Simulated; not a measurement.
## Molecular dynamics of amorphous Si (76 atoms)

Wanted: a short trajectory of amorphous Si (76 atoms) with its pair distributions.

Method: Kohn-Sham DFT, PBE, PAW (set soft_2), plane waves.

Measured values to set the calculation against. Si-Si coordination number quoted from the high-resolution X-ray diffraction study of Laaziri et al (as quoted in “Relationship between diffraction peak, network topology, and amorphous-forming ability in silicon and silica”, 2021, PMC8590056): number of Si about Si 3.9.

## (1) Starting point

The cell holds 76 atoms: 76 Si. Its edges and angles: a = 11.521 Å, b = 11.521 Å, c = 11.521 Å, α = 90.0°, β = 90.0°, γ = 90.0°. 76 atoms (76 Si) placed at random at 2.32 g/cm³, melted at 3500 K for 10 ps at fixed volume with the Tersoff potential (Tersoff, Phys. Rev. B 39, 5566 (1989)). Quenched from 3100 K to 500 K at 10 K/ps and fixed volume, annealed at 900 K for 50 ps, held 5 ps.

What the set-up can't give: The quench rate of 10 K/ps far exceeds what a furnace or splat quench reaches, so expect more defects and frozen-in strain than in a real sample. The starting topology of bonds comes from the classical model. Sampling is at Γ alone, for a cell whose shortest periodic width is 12 Å.

## (2) Dynamics at 600 K

A Langevin thermostat couples each atom to a heat bath, at the price of damped dynamics. The time step is 2.0 fs.

input.yaml

```yaml
crystal:
  lattice:
    - [11.5206, 0.0, 0.0]
    - [0.0, 11.5206, 0.0]
    - [0.0, 0.0, 11.5206]
  atoms:
    - { symbol: Si, position: [0.95, 0.28552, 0.07037] }
    - { symbol: Si, position: [0.64106, 0.37171, 0.10822] }
    - { symbol: Si, position: [0.06368, 0.07066, 0.20779] }
    - { symbol: Si, position: [0.29236, 0.29258, 0.07379] }
    - { symbol: Si, position: [0.89287, 0.31356, 0.57323] }
    - { symbol: Si, position: [0.69684, 0.04495, 0.04457] }
    - { symbol: Si, position: [0.69534, 0.29656, 0.58705] }
    - { symbol: Si, position: [0.4938, 0.7925, 0.74485] }
    - { symbol: Si, position: [0.20573, 0.5953, 0.2961] }
    - { symbol: Si, position: [0.22056, 0.80848, 0.58627] }
    - { symbol: Si, position: [0.87022, 0.62539, 0.46932] }
    - { symbol: Si, position: [0.81901, 0.62821, 0.80846] }
    - { symbol: Si, position: [0.2523, 0.20827, 0.88077] }
    - { symbol: Si, position: [0.12072, 0.4444, 0.73406] }
    - { symbol: Si, position: [0.99357, 0.05757, 0.71783] }
    - { symbol: Si, position: [0.2888, 0.30945, 0.69567] }
    - { symbol: Si, position: [0.29405, 0.9171, 0.03733] }
    - { symbol: Si, position: [0.03432, 0.16731, 0.90136] }
    - { symbol: Si, position: [0.7671, 0.54377, 0.11797] }
    - { symbol: Si, position: [0.96724, 0.50327, 0.03988] }
    - { symbol: Si, position: [0.27633, 0.86382, 0.39973] }
    - { symbol: Si, position: [0.53303, 0.97594, 0.15672] }
    - { symbol: Si, position: [0.31265, 0.35567, 0.46859] }
    - { symbol: Si, position: [0.66371, 0.22923, 0.77096] }
    - { symbol: Si, position: [0.95813, 0.77817, 0.76921] }
    - { symbol: Si, position: [0.21972, 0.57791, 0.86097] }
    - { symbol: Si, position: [0.6526, 0.3857, 0.9099] }
    - { symbol: Si, position: [0.33483, 0.65216, 0.70124] }
    - { symbol: Si, position: [0.4369, 0.71169, 0.38334] }
    - { symbol: Si, position: [0.55015, 0.7061, 0.92803] }
    - { symbol: Si, position: [0.3985, 0.1341, 0.17345] }
    - { symbol: Si, position: [0.452, 0.24083, 0.34839] }
    - { symbol: Si, position: [0.3392, 0.48631, 0.00599] }
    - { symbol: Si, position: [0.05768, 0.67875, 0.94308] }
    - { symbol: Si, position: [0.32414, 0.08017, 0.43076] }
    - { symbol: Si, position: [0.99064, 0.99008, 0.0301] }
    - { symbol: Si, position: [0.76493, 0.21411, 0.13464] }
    - { symbol: Si, position: [0.11769, 0.29032, 0.40339] }
    - { symbol: Si, position: [0.11996, 0.2684, 0.19324] }
    - { symbol: Si, position: [0.56597, 0.5641, 0.39478] }
    - { symbol: Si, position: [0.48467, 0.98864, 0.75568] }
    - { symbol: Si, position: [0.74266, 0.61316, 0.61405] }
    - { symbol: Si, position: [0.55781, 0.85215, 0.46454] }
    - { symbol: Si, position: [0.79897, 0.81713, 0.25631] }
    - { symbol: Si, position: [0.05053, 0.47341, 0.23422] }
    - { symbol: Si, position: [0.31806, 0.01671, 0.85336] }
    - { symbol: Si, position: [0.50328, 0.50569, 0.88641] }
    - { symbol: Si, position: [0.66175, 0.04506, 0.83544] }
    - { symbol: Si, position: [0.1144, 0.81831, 0.07115] }
    - { symbol: Si, position: [0.65, 0.9441, 0.30871] }
    - { symbol: Si, position: [0.81737, 0.88369, 0.06603] }
    - { symbol: Si, position: [0.76281, 0.11168, 0.31459] }
    - { symbol: Si, position: [0.7476, 0.70765, 0.9852] }
    - { symbol: Si, position: [0.50111, 0.43089, 0.25229] }
    - { symbol: Si, position: [0.44929, 0.78704, 0.08282] }
    - { symbol: Si, position: [0.0185, 0.73878, 0.58223] }
    - { symbol: Si, position: [0.43618, 0.47117, 0.69094] }
    - { symbol: Si, position: [0.96359, 0.82128, 0.38213] }
    - { symbol: Si, position: [0.25277, 0.99783, 0.22608] }
    - { symbol: Si, position: [0.12654, 0.77968, 0.27882] }
    - { symbol: Si, position: [0.82312, 0.93815, 0.74329] }
    - { symbol: Si, position: [0.50458, 0.0323, 0.54696] }
    - { symbol: Si, position: [0.60671, 0.47635, 0.57084] }
    - { symbol: Si, position: [0.954, 0.02662, 0.36787] }
    - { symbol: Si, position: [0.96378, 0.31555, 0.76733] }
    - { symbol: Si, position: [0.62366, 0.17242, 0.45229] }
    - { symbol: Si, position: [0.98445, 0.44397, 0.4331] }
    - { symbol: Si, position: [0.18186, 0.97773, 0.71227] }
    - { symbol: Si, position: [0.10475, 0.54941, 0.56191] }
    - { symbol: Si, position: [0.39065, 0.60798, 0.19274] }
    - { symbol: Si, position: [0.84861, 0.43674, 0.87527] }
    - { symbol: Si, position: [0.30709, 0.57257, 0.48685] }
    - { symbol: Si, position: [0.01095, 0.14443, 0.52163] }
    - { symbol: Si, position: [0.21074, 0.13566, 0.58545] }
    - { symbol: Si, position: [0.6781, 0.80825, 0.62816] }
    - { symbol: Si, position: [0.74478, 0.62715, 0.3055] }
kpoints:
  mp_grid: { grid: [1, 1, 1] }
hamiltonian:
  xc: pbe
scf:
  occupations: { method: fermi_dirac, width: 0.05 }
output:
  forces: true
md:
  timestep: 2.0
  n_steps: 196
  ensemble: nvt_langevin
  temperature: 600
  initial_velocities: maxwell_boltzmann
  seed: 9109
```

Launch:

```console
dft run input.yaml --threads 4 --pin off --max-ram 8192MiB --backend cpu --events-out ev --progress --plain --runs-dir out
```

Numbers of over 12 decimals in the logs are rounded to 6 here.

What it wrote:

```text
Warning: md: disabling space-group detection — thermal motion breaks the input geometry's symmetry, so no spatial operation reduces the k-mesh or symmetrises the density; time reversal is kept, so that k and −k are solved as one point where they differ and the mesh holds both, and exact exchange and, on two spinor components, a DFT+U term hold to it where the run has them: [...]
Engine: dft, x86_64-unknown-linux-gnu
Pseudopotentials: kind: paw
Pseudopotential: Si, paw, valence charge 4, recommended cutoff 420 eV (normal), Si.paw
Functional definition: PBE
  parameter kappa = 0.804
  parameter beta = 0.066725
  exchange = pbe_x(kappa = kappa, mu = beta*pi^2/3)
  correlation = pbe_c(beta = beta)
Crystal: 76 atoms, lattice volume = 1529.063 Å³
Basis set: ecut = 420 eV, 29855 PW (Γ), exchange–correlation on 160×160×160 points (8 copies of the dense FFT grid, shifted against one another)
Bands: 228, of which v1, the nominal top of the filled ones, is band 152 counted from 1 (151 counted from 0)
Symmetry: 1 space group operations
k-points: 1
Non-local potential: Si, projectors of the file, l = 0: 2, l = 1: 2, l = 2: 2
PAW form: soft (Blöchl's): semilocal exchange-correlation on the pseudo side does not see the compensation charge
PAW one-centre angular grid: Si, 110 points (default); XC on 64 Gauss nodes
Initial density: superposition of atomic densities (neutral atoms: chi_scale 0, normalization atom), corrected by the library's trained network
Initial wavefunctions: pseudopotential atomic-orbital guess
Functional: x = pbe(κ = 0.804, μ = 0.219515), c = pbe(β = 0.066725)
SCF iter   1: F=—  HF=-48295.580709 eV  |F-HF|=—  |Δ(HF+E_count)|=         —  Δρ=4.01e-3  dr2=7.84e-1  ethr=1.77e-3  ⟨swp⟩=6.0  Hψ=1055  notcnv=0  defer=32
preconditioner: auto → Resta (q_TF=auto, 2.084 Å⁻¹)  ε∞=6.0  [insulator: Δε(μ)=0.128 eV  Ē_g=7.441 eV  σ=0.050 eV  W_gap=0.56  n_scr=250 (ndim 8)  ℏωp=16.6 eV  f_vac=0.001  D(μ)=19.80/eV (n_scr^D=80)  ε∞_Penn≈6.0]
SCF iter   2: F=—  HF=-48295.489275 eV  |F-HF|=—  |Δ(HF+E_count)|=   9.14e-2  Δρ=2.10e-3  dr2=1.30e-1  ethr=2.58e-4  ⟨swp⟩=2.0  Hψ=269  notcnv=0  defer=38
SCF iter   3: F=—  HF=-48295.474427 eV  |F-HF|=—  |Δ(HF+E_count)|=   1.48e-2  Δρ=5.00e-4  dr2=6.22e-3  ethr=4.29e-5  ⟨swp⟩=3.0  Hψ=373  notcnv=0  defer=38
SCF iter   4: F=—  HF=-48295.475714 eV  |F-HF|=—  |Δ(HF+E_count)|=   1.29e-3  Δρ=1.53e-4  dr2=7.77e-4  ethr=2.05e-6  ⟨swp⟩=3.0  Hψ=338  notcnv=0  defer=38
SCF iter   5: F=—  HF=-48295.476180 eV  |F-HF|=—  |Δ(HF+E_count)|=   4.66e-4  Δρ=4.75e-5  dr2=1.24e-4  ethr=2.56e-7  ⟨swp⟩=2.0  Hψ=262  notcnv=0  defer=38
SCF iter   6: F=—  HF=-48295.476247 eV  |F-HF|=—  |Δ(HF+E_count)|=   6.72e-5  Δρ=1.83e-5  dr2=2.14e-5  ethr=4.07e-8  ⟨swp⟩=2.0  Hψ=262  notcnv=0  defer=38
SCF iter   7: F=—  HF=-48295.476314 eV  |F-HF|=—  |Δ(HF+E_count)|=   6.67e-5  Δρ=6.50e-6  dr2=1.88e-6  ethr=7.05e-9  ⟨swp⟩=2.0  Hψ=375  notcnv=0  defer=49
SCF iter   8: F=—  HF=-48295.476316 eV  |F-HF|=—  |Δ(HF+E_count)|=   2.09e-6  Δρ=2.07e-6  dr2=2.39e-7  ethr=6.18e-10  ⟨swp⟩=2.0  Hψ=329  notcnv=0  defer=49
SCF iter   9: F=-48295.476316 eV  HF=-48295.476316 eV  |F-HF|=1.64e-8  |Δ(HF+E_count)|=   2.27e-7  Δρ=7.99e-7  dr2=4.82e-8  ethr=2.50e-11  ⟨swp⟩=5.0  Hψ=695  notcnv=0
SCF 1 converged in 9 iterations: F = -48295.476316 eV  dr2 = 4.82e-8
  greatest PAW one-centre occupation: 0.680 electrons in one spin orbital (limit 2), on the Si atom at site 37 (counted from 0), in its partial waves of l = 0
md step     0: t =     0.00 fs  T =   592.1 K  F+E_penalty+E_count = -48295.47631647 eV  E_kin = 5.816700 eV  (9 SCF iters)
[... from here on, the SCF cycles and remarks between the steps are left out ...]
md step     1: t =     2.00 fs  T =   624.2 K  F+E_penalty+E_count = -48295.57483059 eV  E_kin = 6.132114 eV  (7 SCF iters)
md step     2: t =     4.00 fs  T =   628.9 K  F+E_penalty+E_count = -48295.60530629 eV  E_kin = 6.178411 eV  (7 SCF iters)
md step     3: t =     6.00 fs  T =   608.7 K  F+E_penalty+E_count = -48295.57534270 eV  E_kin = 5.979611 eV  (7 SCF iters)
md step     4: t =     8.00 fs  T =   625.6 K  F+E_penalty+E_count = -48295.48370605 eV  E_kin = 6.145865 eV  (7 SCF iters)
md step     5: t =    10.00 fs  T =   586.8 K  F+E_penalty+E_count = -48295.35281716 eV  E_kin = 5.764720 eV  (5 SCF iters)
md step     6: t =    12.00 fs  T =   575.3 K  F+E_penalty+E_count = -48295.21172808 eV  E_kin = 5.651588 eV  (5 SCF iters)
md step     7: t =    14.00 fs  T =   571.2 K  F+E_penalty+E_count = -48295.05567962 eV  E_kin = 5.611374 eV  (5 SCF iters)
md step     8: t =    16.00 fs  T =   566.0 K  F+E_penalty+E_count = -48294.89101981 eV  E_kin = 5.559784 eV  (5 SCF iters)
md step     9: t =    18.00 fs  T =   534.7 K  F+E_penalty+E_count = -48294.74908119 eV  E_kin = 5.253190 eV  (5 SCF iters)
md step    10: t =    20.00 fs  T =   535.4 K  F+E_penalty+E_count = -48294.64756831 eV  E_kin = 5.259222 eV  (7 SCF iters)
md step    11: t =    22.00 fs  T =   522.9 K  F+E_penalty+E_count = -48294.56650155 eV  E_kin = 5.136505 eV  (5 SCF iters)
md step    12: t =    24.00 fs  T =   533.0 K  F+E_penalty+E_count = -48294.49550371 eV  E_kin = 5.235811 eV  (5 SCF iters)
md step    13: t =    26.00 fs  T =   518.8 K  F+E_penalty+E_count = -48294.44142491 eV  E_kin = 5.096263 eV  (5 SCF iters)
md step    14: t =    28.00 fs  T =   520.9 K  F+E_penalty+E_count = -48294.40604595 eV  E_kin = 5.117320 eV  (5 SCF iters)
md step    15: t =    30.00 fs  T =   513.4 K  F+E_penalty+E_count = -48294.39584812 eV  E_kin = 5.043067 eV  (5 SCF iters)
md step    16: t =    32.00 fs  T =   538.0 K  F+E_penalty+E_count = -48294.39503567 eV  E_kin = 5.284783 eV  (5 SCF iters)
md step    17: t =    34.00 fs  T =   514.1 K  F+E_penalty+E_count = -48294.38136899 eV  E_kin = 5.050159 eV  (5 SCF iters)
md step    18: t =    36.00 fs  T =   504.8 K  F+E_penalty+E_count = -48294.37731957 eV  E_kin = 4.958963 eV  (5 SCF iters)
md step    19: t =    38.00 fs  T =   489.6 K  F+E_penalty+E_count = -48294.38343114 eV  E_kin = 4.809642 eV  (5 SCF iters)
md step    20: t =    40.00 fs  T =   504.4 K  F+E_penalty+E_count = -48294.40115139 eV  E_kin = 4.955175 eV  (7 SCF iters)
md step    21: t =    42.00 fs  T =   489.3 K  F+E_penalty+E_count = -48294.42559742 eV  E_kin = 4.806937 eV  (5 SCF iters)
md step    22: t =    44.00 fs  T =   516.6 K  F+E_penalty+E_count = -48294.45371153 eV  E_kin = 5.075243 eV  (5 SCF iters)
md step    23: t =    46.00 fs  T =   513.9 K  F+E_penalty+E_count = -48294.47498807 eV  E_kin = 5.048358 eV  (5 SCF iters)
[...]
md step   189: t =   378.00 fs  T =   572.9 K  F+E_penalty+E_count = -48294.05980375 eV  E_kin = 5.627759 eV  (5 SCF iters)
md step   190: t =   380.00 fs  T =   575.7 K  F+E_penalty+E_count = -48294.18577506 eV  E_kin = 5.655867 eV  (7 SCF iters)
md step   191: t =   382.00 fs  T =   594.8 K  F+E_penalty+E_count = -48294.30400484 eV  E_kin = 5.842888 eV  (5 SCF iters)
md step   192: t =   384.00 fs  T =   636.6 K  F+E_penalty+E_count = -48294.41416544 eV  E_kin = 6.253636 eV  (5 SCF iters)
md step   193: t =   386.00 fs  T =   670.3 K  F+E_penalty+E_count = -48294.49231249 eV  E_kin = 6.584737 eV  (5 SCF iters)
md step   194: t =   388.00 fs  T =   701.1 K  F+E_penalty+E_count = -48294.52560687 eV  E_kin = 6.887275 eV  (5 SCF iters)
md step   195: t =   390.00 fs  T =   696.5 K  F+E_penalty+E_count = -48294.51003633 eV  E_kin = 6.842146 eV  (5 SCF iters)
md step   196: t =   392.00 fs  T =   710.5 K  F+E_penalty+E_count = -48294.46366249 eV  E_kin = 6.979813 eV  (7 SCF iters)
NSCF: frozen V_eff on 1 k-points
the band table was solved once a step of the walk had ended and its energy, with any forces and stress, was formed, with the checks that follow a solve (908 applications of the Hamiltonian). They found nothing against the state; the energy, forces and stress were not computed again (output.eigenvalues in the input reference)
SCF converged after 7 iterations
Free energy (F): -48294.463662 eV
Harris-Foulkes:  -48294.463662 eV  (|F-HF|=6.55e-10)
Internal energy: -48294.322569 eV  (E = F + TS)
E sigma→0 (E₀):  -48294.393116 eV
Entropy (-TS):   -0.141094 eV (-1.856 meV/atom)
Fermi energy:    6.348981 eV
--- Per-component energies (eV) ---
  E_band       = 370.857508
  E_kinetic    = 3021.882432
  E_local      = -2332.734096  (includes V_loc(G=0)·N_el)
  E_nonlocal   = 1961.802100
  E_hartree    = 712.271653
  E_xc         = -4179.408946
  E_vxc        = -3531.814376  (∫ρ·V_xc dr)
  E_paw        = -38954.769739  (= ΣΔE_a)
  E_vpaw       = -172.823559  (= ΣTr[D̂ρ^β])
  E_aug_tail   = 0.000488  (compensation charges beyond the density's cutoff)
  E_ewald      = -8523.366461
  E_smearing   = -0.141094  (= −TS)
  E_closure    = -0.000000  (closes the sum)
  Σ components = -48294.463662   (vs F -48294.463662, Δ=0.00e0)
--- Forces (eV/Å), atoms counted from 1 ---
  atom   1  Si    -0.19065419    -0.09976346     0.89711135
  atom   2  Si     0.04248662     0.63889465    -1.09653299
  atom   3  Si     0.33750315     0.78302785     0.58235362
  atom   4  Si     0.96328542     0.51097370     1.04921895
  atom   5  Si     0.48313070     0.37935324    -0.33103057
  atom   6  Si    -0.89928620    -0.69359133    -0.26604068
  atom   7  Si    -0.73966543     0.10799327     0.62826033
  atom   8  Si    -0.22786647     1.02812826    -1.73335807
  atom   9  Si     1.23852939     0.01553806     0.30895204
  atom  10  Si     0.58891404     0.15619569     0.19743779
  atom  11  Si     0.02939118     0.47612688     0.61894749
  atom  12  Si     0.19235196    -0.23622696     0.29763916
  atom  13  Si    -1.23895074     0.50149751    -1.61454441
  atom  14  Si    -0.19734897     0.42989026    -0.08040835
[...]
atom  75  Si     0.81242363    -1.31185281     1.05393787
  atom  76  Si    -1.23691001     0.45623876    -0.03495190
  max |Σ_I F_I| component: 7.26e-6 eV/Å
--- Band table (eV) ---
  k-point 0: bands = ["-6.0569", "-5.4294", "-5.2079", "-5.0899", [... 212 levels ...], "9.8026", "9.8096", "9.9123", "9.9875", "10.0234", "10.0872", "10.1115", "10.1582", "10.2054", "10.2705", "10.2822", "10.3544"]
--- MD trajectory: 196 steps, t = 0.0 → 392.0 fs ---
  final state: T = 710.5 K   F+E_penalty+E_count = -48294.46366249 eV   E_kin = 6.979813 eV
```

Wall time 17 min (4 threads of Intel Xeon Platinum 8259CL at 2.50GHz (Skylake/Cascade Lake), shared host); peak memory 1.6 GiB; 62 min of CPU time.

In the SCF lines HF is the Harris–Foulkes energy and dr2 the Hartree energy of the density residual, in eV; the loop may stop once dr2 is under the threshold and the program's other checks hold. Hψ counts applications of the Hamiltonian.

The program notes that it switched symmetry off.

Rows from the run:

```
time (fs)  T (K)  potential (meV/atom)
      0.0    592                   0.0
     26.0    519                  13.6
     52.0    551                  13.0
     78.0    518                  23.2
    104.0    564                  25.6
    130.0    540                  40.6
    156.0    547                  41.3
    182.0    684                  23.3
    210.0    636                  21.4
    236.0    617                  15.6
    262.0    614                  16.4
    288.0    452                  27.0
    314.0    586                  18.4
    340.0    602                  13.8
    366.0    495                  27.1
    392.0    711                  13.3
```

Mean square displacement from the first frame to the last: Si 0.18 Å².

The mean square displacement, Si by time lag:

time lag (fs), mean square displacement, Si (Å²) and a bar:
```
      2.0      0.000 
     10.0      0.005 #
     18.0      0.014 ##
     26.0      0.026 #####
     42.0      0.052 #########
     50.0      0.064 ###########
     58.0      0.073 #############
     66.0      0.082 ##############
     74.0      0.090 ###############
     82.0      0.098 #################
     90.0      0.107 ##################
    106.0      0.124 #####################
    114.0      0.132 #######################
    122.0      0.139 ########################
    130.0      0.145 #########################
    138.0      0.150 ##########################
    146.0      0.154 ##########################
    154.0      0.157 ###########################
    170.0      0.164 ############################
    178.0      0.167 #############################
    186.0      0.171 #############################
    196.0      0.174 ##############################
```

Over the second half of 392 fs the temperature averages 584 K with swings of 57 K r.m.s. The atoms reach a mean square displacement of 0.18 Å² at the end; the farthest move is 1.13 Å. The count of bonds goes from 160 in the first frame to 162 in the last, by one set of cutoffs: 8 pairs passed out of them and 10 came within. The run spans 0.39 ps, too short for its means to be equilibrium values.

## (3) Local order late in the run

The g(r) is a mean over the second half; what follows it is taken at the last frame.

Density 2.32 g/cm³, 20.12 Å³ an atom.

Mean of 14 frames. Pair distribution function in bins of 0.2 Å:

```
r (Å)  total
 2.10   0.05
 2.30   2.79
 2.50   2.42
 2.70   0.40
 2.90   0.17
 3.10   0.30
 3.30   0.65
 3.50   1.07
 3.70   1.45
 3.90   1.65
 4.10   1.51
 4.30   1.19
 4.50   0.88
 4.70   0.76
 4.90   0.78
 5.10   0.76
 5.30   0.80
 5.50   1.06
 5.70   1.01
```

Bonds by pair of elements; cutoffs follow the first minimum of g(r), held within bounds set by covalent radii, and pairs that aren't listed don't count as bonded:

```
pair A-B  cutoff (Å)  bonds  mean length (Å)  spread (Å)  shortest (Å)  B about A  A about B
   Si-Si        2.88    162             2.44        0.13          2.17       4.26       4.26
```

How many atoms have how many bonded neighbours:

```
element  mean  3   4   5  6
     Si  4.26  1  57  15  3
```

Bond angles (no mean is given where the spread exceeds 20°):

```
   angle  count  mean (°)  spread (°)
Si-Si-Si    540       106        19.9
```

Bond length by coordination (bonds to H left out):

```
element  coordination  atoms  mean bond length (Å)
     Si             3      1                  2.41
     Si             4     57                  2.40
     Si             5     15                  2.51
     Si             6      3                  2.55
```

Rings of the network by King's shortest-path rule, up to 12 atoms, one path for each pair of neighbours; H, halogens, alkali and alkaline-earth atoms are left out, and the last column divides by all other atoms, bonded or not:

```
ring size (atoms)  rings  per network atom
                3      9             0.118
                4     15             0.197
                5     52             0.684
                6     68             0.895
                7     38               0.5
                8      3             0.039
```

The first maximum of g(r) stands at about 2.4 Å. Counting bonds as in the table, 75 % of Si atoms have 4 bonded neighbours. Bonds at Si atoms with 4 neighbours average 2.40 Å, against 2.55 Å at those with 6. Rings of 6 atoms are the most common (37 % of those counted); sizes run from 3 to 8.

(Continued in part 2 of 2.)

[Logs are printed without paths, hosts, clocks, repeated set-up lines and the standing remarks that a program may print on its own settings, such as how far it seeks lower states.]

[Hosts, paths, dates, database ids (printed as entryN), source tags and the programs' standing remarks are cut or masked in the printed files.]
